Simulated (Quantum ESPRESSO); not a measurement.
# MnAu4: which magnetic order is lowest, part 2 of 2

Does MnAu4 prefer parallel or opposed moments, or none?

Quantum ESPRESSO 7.5; PBEsol; plane waves with GBRV 1.5 PBEsol potentials, no spin-orbit coupling.

So far, absolute magnetization (μB): step 2 (start 1: ferro +) 4.49.

## Step 3: Run 2 (antiferro q=(0,0,1/2) +−)

This order needs a doubled cell of 10 atoms. The wavevector q is in fractions of the reciprocal vectors of the crystal's primitive cell, as the cells of these inputs are built from it; moments change sign between cells as cos(2π q·R).

pw.in

```
&CONTROL
  calculation = 'scf'
  prefix = 'pwscf'
  outdir = './tmp'
  pseudo_dir = './pseudo'
  disk_io = 'nowf'
/
&SYSTEM
  ibrav = 0
  celldm(1) = 8
  nat = 10
  ntyp = 3
  ecutwfc = 40
  ecutrho = 280
  nbnd = 74
  occupations = 'smearing'
  smearing = 'fd'
  degauss = 0.00734986
  nspin = 2
  starting_magnetization(1) = 0.2333
  starting_magnetization(2) = -0.2333
  starting_magnetization(3) = 0
/
&ELECTRONS
  conv_thr = 2d-08
  electron_maxstep = 150
  mixing_beta = 0.3
/
ATOMIC_SPECIES
Mn1    54.9380 mn_pbesol_v1.5.uspp.F.UPF
Mn2    54.9380 mn_pbesol_v1.5.uspp.F.UPF
Au    196.9666 au_pbesol_v1.uspp.F.UPF
CELL_PARAMETERS alat
  -0.7713098232084    0.7713098232084    0.4726816080395
   0.7713098232084   -0.7713098232084    0.4726816080395
   1.5426196464168    1.5426196464168   -0.9453632160790
ATOMIC_POSITIONS crystal
Mn1     0.0000000000    0.0000000000    0.0000000000
Mn2     0.0000000000    0.0000000000    0.5000000000
Au      0.6015449600    0.7953882600    0.1984666150
Au      0.6015449600    0.7953882600    0.6984666150
Au      0.7953882600    0.3984550400    0.0969216500
Au      0.7953882600    0.3984550400    0.5969216500
Au      0.2046117400    0.6015449600    0.4030783500
Au      0.2046117400    0.6015449600    0.9030783500
Au      0.3984550400    0.2046117400    0.3015333850
Au      0.3984550400    0.2046117400    0.8015333850
K_POINTS automatic
8 8 4 0 0 0
```

On the command line:

```sh
> OMP_NUM_THREADS=1 mpirun -n 4 pw.x -nk 4 -in pw.in > pw.out
```

Log:

```text
[banner, memory and clock lines left out]
Program PWSCF v.7.5 starts

     Message from routine setup:
     using ibrav=0 with symmetry is DISCOURAGED, use correct ibrav instead

     bravais-lattice index     =            0
     lattice parameter (alat)  =       8.0000  a.u.
     unit-cell volume          =    1151.8247 (a.u.)^3
     number of atoms/cell      =           10
     number of atomic types    =            3
     number of electrons       =       118.00
     number of Kohn-Sham states=           74
     kinetic-energy cutoff     =      40.0000  Ry
     charge density cutoff     =     280.0000  Ry
     scf convergence threshold =      2.0E-08
     mixing beta               =       0.3000
     number of iterations used =            8  plain     mixing
     Exchange-correlation= SLA  PW   PSX  PSC
                           (   1   4  10   8   0   0   0)

     celldm(1)=   8.000000  celldm(2)=   0.000000  celldm(3)=   0.000000
     celldm(4)=   0.000000  celldm(5)=   0.000000  celldm(6)=   0.000000

     crystal axes: (cart. coord. in units of alat)
               a(1) = (  -0.771310   0.771310   0.472682 )
               a(2) = (   0.771310  -0.771310   0.472682 )
               a(3) = (   1.542620   1.542620  -0.945363 )

     reciprocal axes: (cart. coord. in units 2 pi/alat)
               b(1) = (  0.000000  0.648248  1.057794 )
               b(2) = (  0.648248  0.000000  1.057794 )
               b(3) = (  0.324124  0.324124  0.000000 )

     PseudoPot. # 1 for Mn read from file:
     mn_pbesol_v1.5.uspp.F.UPF
     Pseudo is Ultrasoft + core correction, Zval = 15.0

     PseudoPot. # 2 for Mn read from file:
     mn_pbesol_v1.5.uspp.F.UPF
     Pseudo is Ultrasoft + core correction, Zval = 15.0

     PseudoPot. # 3 for Au read from file:
     au_pbesol_v1.uspp.F.UPF
     Pseudo is Ultrasoft + core correction, Zval = 11.0

     atomic species   valence    mass     pseudopotential
     Mn1              15.00    54.93800     Mn( 1.00)
     Mn2              15.00    54.93800     Mn( 1.00)
     Au               11.00   196.96660     Au( 1.00)

     Starting magnetic structure
     atomic species   magnetization
     Mn1             0.233
     Mn2            -0.233
     Au              0.000

      4 Sym. Ops., with inversion, found

   Cartesian axes

     site n.     atom                  positions (alat units)
         1        Mn1    tau(   1) = (   0.0000000   0.0000000   0.0000000  )
         2        Mn2    tau(   2) = (   0.7713098   0.7713098  -0.4726816  )
         3        Au     tau(   3) = (   0.4556717   0.1566453   0.4726816  )
         4        Au     tau(   4) = (   1.2269816   0.9279551  -0.0000000  )
         5        Au     tau(   5) = (  -0.1566453   0.4556717   0.4726816  )
         6        Au     tau(   6) = (   0.6146646   1.2269816   0.0000000  )
         7        Au     tau(   7) = (   0.9279551   0.3156381   0.0000000  )
         8        Au     tau(   8) = (   1.6992649   1.0869479  -0.4726816  )
         9        Au     tau(   9) = (   0.3156381   0.6146646   0.0000000  )
        10        Au     tau(  10) = (   1.0869479   1.3859744  -0.4726816  )

     number of k points=    78  Fermi-Dirac smearing, width (Ry)=  0.0073
                       cart. coord. in units 2pi/alat
        k(    1) = (   0.0000000   0.0000000   0.0000000), wk =   0.0039062
        k(    2) = (   0.0810310   0.0810310   0.0000000), wk =   0.0078125
        k(    3) = (  -0.1620620  -0.1620620   0.0000000), wk =   0.0039062
        k(    4) = (   0.0810310   0.0000000   0.1322243), wk =   0.0156250
        k(    5) = (   0.1620620   0.0810310   0.1322243), wk =   0.0156250
        [... 73 further k-points ...]

     Dense  grid:    91115 G-vectors     FFT dimensions: (  54,  54, 108)

     Smooth grid:    39351 G-vectors     FFT dimensions: (  40,  40,  80)

     Check: negative core charge=   -0.000009
     Generating pointlists ...
     new r_m :   0.2784 (alat units)  2.2274 (a.u.) for type    1
     new r_m :   0.2784 (alat units)  2.2274 (a.u.) for type    2
     new r_m :   0.2776 (alat units)  2.2206 (a.u.) for type    3

     Initial potential from superposition of free atoms

     starting charge     116.9990, renormalised to     118.0000
     Starting wfcs are   98 randomized atomic wfcs

     Self-consistent Calculation

     iteration #  1     ecut=    40.00 Ry     beta= 0.30
     Davidson diagonalization with overlap
     ethr =  1.00E-02,  avg # of iterations =  2.2

     total energy              =   -1338.67119275 Ry
     estimated scf accuracy    <       4.52218758 Ry

     total magnetization       =    -0.00 Bohr mag/cell
     absolute magnetization    =     6.64 Bohr mag/cell

     iteration #  2     ecut=    40.00 Ry     beta= 0.30
     Davidson diagonalization with overlap
     ethr =  3.83E-03,  avg # of iterations =  3.0

     total energy              =   -1338.51065176 Ry
     estimated scf accuracy    <      18.86006890 Ry

     total magnetization       =    -0.00 Bohr mag/cell
     absolute magnetization    =     2.96 Bohr mag/cell

     [... further iterations left out ...]

     iteration # 14     ecut=    40.00 Ry     beta= 0.30
     Davidson diagonalization with overlap
     ethr =  2.36E-10,  avg # of iterations =  3.9

     negative rho (up, down):  2.366E-04 2.366E-04

     total energy              =   -1340.18806464 Ry
     estimated scf accuracy    <       0.00000008 Ry

     total magnetization       =    -0.00 Bohr mag/cell
     absolute magnetization    =     8.98 Bohr mag/cell

     iteration # 15     ecut=    40.00 Ry     beta= 0.30
     Davidson diagonalization with overlap
     ethr =  6.82E-11,  avg # of iterations =  2.4

     negative rho (up, down):  2.364E-04 2.364E-04

     Magnetic moment per site  (integrated on atomic sphere of radius R)
     atom   1 (R=0.278)  charge= 13.6632  magn=  4.0530
     atom   2 (R=0.278)  charge= 13.6632  magn= -4.0530
     atom   3 (R=0.278)  charge=  9.2735  magn=  0.0157
     atom   4 (R=0.278)  charge=  9.2735  magn= -0.0157
     atom   5 (R=0.278)  charge=  9.2744  magn=  0.0424
     atom   6 (R=0.278)  charge=  9.2744  magn= -0.0424
     atom   7 (R=0.278)  charge=  9.2744  magn= -0.0424
     atom   8 (R=0.278)  charge=  9.2744  magn=  0.0424
     atom   9 (R=0.278)  charge=  9.2735  magn= -0.0157
     atom  10 (R=0.278)  charge=  9.2735  magn=  0.0157

     End of self-consistent calculation

     Number of k-points >= 100: set verbosity='high' to print the bands.

     the Fermi energy is    14.8704 ev

!    total energy              =   -1340.18806466 Ry
     estimated scf accuracy    <          7.5E-09 Ry
     smearing contrib. (-TS)   =      -0.00919504 Ry
     internal energy E=F+TS    =   -1340.17886963 Ry

     The total energy is F=E-TS. E is the sum of the following terms:
     one-electron contribution =    -159.17654720 Ry
     hartree contribution      =     200.11839258 Ry
     xc contribution           =    -548.40716064 Ry
     ewald contribution        =    -832.71355436 Ry

     total magnetization       =    -0.00 Bohr mag/cell
     absolute magnetization    =     8.98 Bohr mag/cell

     convergence has been achieved in  15 iterations
```

Run time: 10 min. Hardware: 4 MPI ranks of Arm Neoverse V1, shared host; peak memory 2 GiB.

Spin moment in the atom's sphere by atom:

| atom | spin moment in the atom's sphere (μB) |
| --- | --- |
| Mn1 | 4.05 |
| Mn2 | -4.05 |
| Au3 | 0.02 |
| Au4 | -0.02 |
| Au5 | 0.04 |
| Au6 | -0.04 |
| Au7 | -0.04 |
| Au8 | 0.04 |
| Au9 | -0.02 |
| Au10 | 0.02 |

Read from the output:

```
smearing term TS       : 0.1251 eV
magnetization          : 0 μB
absolute magnetization : 8.978 μB
final state            : antiferromagnetic
```

Spin density in the ac plane at fractional y = 0.000, with atoms of Mn within 0.2 Å of it.

Values in e/Å³, 24 rows by 14 columns, each cell a mean:
```
 4.0  1.4  0.3  0.0  0.0  0.0  0.0  0.0  0.0  0.0  0.0  0.2  0.9  3.5
 0.6  0.3  0.1  0.0  0.0  0.0  0.0  0.0  0.0  0.0  0.0  0.1  0.3  0.6
 0.1  0.0  0.0  0.0  0.0  0.0  0.0  0.0  0.0  0.0  0.0  0.0  0.1  0.1
 0.0  0.0  0.0  0.0  0.0  0.0  0.0  0.0  0.0  0.0  0.0  0.0  0.0  0.0
 0.0  0.0  0.0  0.0  0.0  0.0  0.0  0.0  0.0  0.0  0.0  0.0  0.0  0.0
 0.0  0.0  0.0  0.0  0.0  0.0  0.0  0.0  0.0  0.0  0.0  0.0  0.0  0.0
 0.0  0.0  0.0  0.0  0.0  0.0  0.0  0.0  0.0  0.0  0.0  0.0  0.0  0.0
 0.0  0.0  0.0  0.0  0.0  0.0  0.0  0.0  0.0  0.0  0.0  0.0  0.0  0.0
 0.0  0.0  0.0  0.0  0.0  0.0  0.0  0.0  0.0  0.0  0.0  0.0  0.0  0.0
-0.2 -0.2 -0.1  0.0  0.0  0.0  0.0  0.0  0.0  0.0  0.0  0.0 -0.1 -0.1
-1.9 -1.0 -0.3 -0.1  0.0  0.0  0.0  0.0  0.0  0.0  0.0 -0.1 -0.3 -1.1
-5.7 -2.6 -0.4 -0.1  0.0  0.0  0.0  0.0  0.0  0.0  0.0 -0.1 -0.9 -4.1
-4.0 -1.4 -0.3  0.0  0.0  0.0  0.0  0.0  0.0  0.0  0.0 -0.2 -0.9 -3.5
-0.6 -0.3 -0.1  0.0  0.0  0.0  0.0  0.0  0.0  0.0  0.0 -0.1 -0.3 -0.6
-0.1  0.0  0.0  0.0  0.0  0.0  0.0  0.0  0.0  0.0  0.0  0.0 -0.1 -0.1
 0.0  0.0  0.0  0.0  0.0  0.0  0.0  0.0  0.0  0.0  0.0  0.0  0.0  0.0
 0.0  0.0  0.0  0.0  0.0  0.0  0.0  0.0  0.0  0.0  0.0  0.0  0.0  0.0
 0.0  0.0  0.0  0.0  0.0  0.0  0.0  0.0  0.0  0.0  0.0  0.0  0.0  0.0
 0.0  0.0  0.0  0.0  0.0  0.0  0.0  0.0  0.0  0.0  0.0  0.0  0.0  0.0
 0.0  0.0  0.0  0.0  0.0  0.0  0.0  0.0  0.0  0.0  0.0  0.0  0.0  0.0
 0.0  0.0  0.0  0.0  0.0  0.0  0.0  0.0  0.0  0.0  0.0  0.0  0.0  0.0
 0.2  0.2  0.1  0.0  0.0  0.0  0.0  0.0  0.0  0.0  0.0  0.0  0.1  0.1
 1.9  1.0  0.3  0.1  0.0  0.0  0.0  0.0  0.0  0.0  0.0  0.1  0.3  1.1
 5.7  2.6  0.4  0.1  0.0  0.0  0.0  0.0  0.0  0.0  0.0  0.1  0.9  4.1
```
Columns run along a (5.0 Å), rows up along c (10.1 Å). Atoms in or near the plane, at fractional coordinates: Mn at (0.00, 0.00), Mn at (0.00, 0.50).

Valence density in the ac plane at fractional y = 0.000, with atoms of Mn within 0.2 Å of it. It is the smooth field of the valence electrons, not physical close to the nuclei.

Ten steps, logarithmic in the rise over the least value, from '_' (0 e/Å³) to '@' (15 e/Å³), each cell a mean:
```
@@##--____........____::**@@
++--..____......______..--++
..............__________....
__..::----::..______......__
..::==++==--::__..::----::..
..--==++++--::..::--====--::
..::--==--::....::==++++--::
....::::..____..::--====::..
________________..::::::..__
--::..__________......__..::
%%**--______......____..--##
@@@@==..__........____::**@@
@@##--____........____::**@@
++--..____......______..--++
..............__________....
__..::----::..______......__
..::==++==--::__..::----::..
..--==++++--::..::--====--::
..::--==--::....::==++++--::
....::::..____..::--====::..
________________..::::::..__
--::..__________......__..::
%%**--______......____..--##
@@@@==..__........____::**@@
```
Columns run along a (5.0 Å), rows up along c (10.1 Å). Atoms in or near the plane, at fractional coordinates: Mn at (0.00, 0.00), Mn at (0.00, 0.50).

## Step 4: Run 3 (antiferro q=(1/2,1/2,1/2) +−)

This order needs a doubled cell of 10 atoms.

pw.in

```
&CONTROL
  calculation = 'scf'
  prefix = 'pwscf'
  outdir = './tmp'
  pseudo_dir = './pseudo'
  disk_io = 'nowf'
/
&SYSTEM
  ibrav = 0
  celldm(1) = 8
  nat = 10
  ntyp = 3
  ecutwfc = 40
  ecutrho = 280
  nbnd = 74
  occupations = 'smearing'
  smearing = 'fd'
  degauss = 0.00734986
  nspin = 2
  starting_magnetization(1) = 0.2333
  starting_magnetization(2) = -0.2333
  starting_magnetization(3) = 0
/
&ELECTRONS
  conv_thr = 2d-08
  electron_maxstep = 150
  mixing_beta = 0.3
/
ATOMIC_SPECIES
Mn1    54.9380 mn_pbesol_v1.5.uspp.F.UPF
Mn2    54.9380 mn_pbesol_v1.5.uspp.F.UPF
Au    196.9666 au_pbesol_v1.uspp.F.UPF
CELL_PARAMETERS alat
  -1.5426196464168    1.5426196464168    0.9453632160790
   0.0000000000000    0.0000000000000    0.9453632160790
   0.0000000000000    1.5426196464168    0.0000000000000
ATOMIC_POSITIONS crystal
Mn1     0.0000000000    0.0000000000    0.0000000000
Mn2     0.5000000000    0.0000000000    0.0000000000
Au      0.7046117350    0.7953882600    0.3969332300
Au      0.2046117350    0.7953882600    0.3969332300
Au      0.1015449600    0.3984550400    0.1938433000
Au      0.6015449600    0.3984550400    0.1938433000
Au      0.3984550400    0.6015449600    0.8061567000
Au      0.8984550400    0.6015449600    0.8061567000
Au      0.7953882650    0.2046117400    0.6030667700
Au      0.2953882650    0.2046117400    0.6030667700
K_POINTS automatic
4 8 8 0 0 0
```

Log:

```text
     [... lines left out ...]
Program PWSCF v.7.5 starts
     [... lines left out ...]
     number of atoms/cell      =           10
     [... lines left out ...]
     number of electrons       =       118.00
     number of Kohn-Sham states=           74
     kinetic-energy cutoff     =      40.0000  Ry
     charge density cutoff     =     280.0000  Ry
     scf convergence threshold =      2.0E-08
     [... lines left out ...]
      8 Sym. Ops., with inversion, found
     [... lines left out ...]
     number of k points=    46  Fermi-Dirac smearing, width (Ry)=  0.0073
     [... lines left out ...]
     iteration # 15     ecut=    40.00 Ry     beta= 0.30
     [... lines left out ...]
     Magnetic moment per site  (integrated on atomic sphere of radius R)
     atom   1 (R=0.278)  charge= 13.6614  magn=  4.0698
     atom   2 (R=0.278)  charge= 13.6614  magn= -4.0699
     atom   3 (R=0.278)  charge=  9.2744  magn=  0.0172
     atom   4 (R=0.278)  charge=  9.2744  magn= -0.0172
     atom   5 (R=0.278)  charge=  9.2745  magn=  0.0172
     atom   6 (R=0.278)  charge=  9.2745  magn= -0.0172
     atom   7 (R=0.278)  charge=  9.2745  magn= -0.0172
     atom   8 (R=0.278)  charge=  9.2745  magn=  0.0172
     atom   9 (R=0.278)  charge=  9.2744  magn= -0.0172
     atom  10 (R=0.278)  charge=  9.2744  magn=  0.0172
     [... lines left out ...]
     the Fermi energy is    14.8789 ev
!    total energy              =   -1340.18604285 Ry
     estimated scf accuracy    <       0.00000001 Ry
     smearing contrib. (-TS)   =      -0.00913416 Ry
     [... lines left out ...]
     total magnetization       =    -0.00 Bohr mag/cell
     absolute magnetization    =     8.95 Bohr mag/cell
     convergence has been achieved in  15 iterations
```

It took 6.4 min on 4 MPI ranks; peak memory 1.4 GiB.

Spin moment in the atom's sphere by atom:

| atom | spin moment in the atom's sphere (μB) |
| --- | --- |
| Mn1 | 4.07 |
| Mn2 | -4.07 |
| Au3 | 0.02 |
| Au4 | -0.02 |
| Au5 | 0.02 |
| Au6 | -0.02 |
| Au7 | -0.02 |
| Au8 | 0.02 |
| Au9 | -0.02 |
| Au10 | 0.02 |

Read from the output:

```yaml
smearing_term_ts: 0.1243 eV
magnetization: 0 μB
absolute_magnetization: 8.945 μB
final_state: antiferromagnetic
```

## Step 5: Run 4, typed as no spin polarisation

pw.in

```
&CONTROL
  calculation = 'scf'
  prefix = 'pwscf'
  outdir = './tmp'
  pseudo_dir = './pseudo'
  disk_io = 'nowf'
/
&SYSTEM
  ibrav = 0
  celldm(1) = 8
  nat = 5
  ntyp = 2
  ecutwfc = 40
  ecutrho = 280
  nbnd = 39
  occupations = 'smearing'
  smearing = 'fd'
  degauss = 0.00734986
/
&ELECTRONS
  conv_thr = 1d-08
  electron_maxstep = 150
  mixing_beta = 0.3
/
ATOMIC_SPECIES
Mn     54.9380 mn_pbesol_v1.5.uspp.F.UPF
Au    196.9666 au_pbesol_v1.uspp.F.UPF
CELL_PARAMETERS alat
  -0.7713098232084    0.7713098232084    0.4726816080395
   0.7713098232084   -0.7713098232084    0.4726816080395
   0.7713098232084    0.7713098232084   -0.4726816080395
ATOMIC_POSITIONS crystal
Mn      0.0000000000    0.0000000000    0.0000000000
Au      0.6015449600    0.7953882600    0.3969332300
Au      0.7953882600    0.3984550400    0.1938433000
Au      0.2046117400    0.6015449600    0.8061567000
Au      0.3984550400    0.2046117400    0.6030667700
K_POINTS automatic
8 8 8 0 0 0
```

Log:

```text
     [... lines left out ...]
Program PWSCF v.7.5 starts
     [... lines left out ...]
     number of atoms/cell      =            5
     [... lines left out ...]
     number of electrons       =        59.00
     number of Kohn-Sham states=           39
     kinetic-energy cutoff     =      40.0000  Ry
     charge density cutoff     =     280.0000  Ry
     scf convergence threshold =      1.0E-08
     [... lines left out ...]
      8 Sym. Ops., with inversion, found
     [... lines left out ...]
     number of k points=    78  Fermi-Dirac smearing, width (Ry)=  0.0073
     [... lines left out ...]
     iteration # 25     ecut=    40.00 Ry     beta= 0.30
     [... lines left out ...]
     the Fermi energy is    14.6305 ev
!    total energy              =    -669.94882879 Ry
     estimated scf accuracy    <          6.6E-09 Ry
     smearing contrib. (-TS)   =      -0.02440942 Ry
     [... lines left out ...]
     convergence has been achieved in  25 iterations
```

The job ended after 1.8 min (4 MPI ranks; peak memory 0.74 GiB; 7.4 min of CPU time).

Read from the output:

| Quantity | Value |
| --- | --- |
| smearing term TS | 0.3321 eV |
| final state | non-magnetic (no spin polarisation) |

## Step 6: Ranking

An order is kept where moments of 0.15 μB or more survive with the typed signs; meshes match where a doubled cell samples the same k points as the first cell.

Orders:

| start | final state | typed order kept | energy over the lowest (meV a seeded atom) | largest site moment (μB) | net moment (μB a cell of the first run) | mesh matched | CPU time (s) |
| --- | --- | --- | --- | --- | --- | --- | --- |
| ferro + | ferromagnetic | yes | 0 | 4.02 | 4.16 | yes | 566.6 |
| antiferro q=(0,0,1/2) +- | antiferromagnetic | yes | 78.2 | 4.053 | 0 | yes | 2402 |
| antiferro q=(1/2,1/2,1/2) +- | antiferromagnetic | yes | 91.95 | 4.07 | 0 | yes | 1542 |
| no spin polarisation | non-magnetic | - | 2054 | 0 | 0 | yes | 443 |

## Step 7: What came out

| Item | Value |
| --- | --- |
| lowest state found | ferromagnetic (from ferro +) |
| largest site moment | 4.02 μB |
| next state with moments | antiferromagnetic, 78.2 meV a seeded atom higher |
| state without moments | 2054 meV a seeded atom higher |

**Reading.** Forming the moments gains more than four times the spread of the orders, as local moments do. Only these 4 starts were compared; other wavevectors, canted and longer-period orders were not. Energies are free energies at an electronic temperature of 1160 K, which lowers moments and differences where the moments are itinerant.

[Logs and program files are shortened in this print: banners, set-up blocks, solver, clock and traceback lines can be left out without a mark of their own.]

[Logs are printed without paths, hosts, clocks, repeated set-up lines and the standing remarks that a program may print on its own settings, such as how far it seeks lower states.]

[Hosts, paths, dates, database ids (printed as entryN), source tags and the programs' standing remarks are cut or masked in the printed files.]

[Where a cell is said to come from a database of computed structures, the database is the Materials Project.]
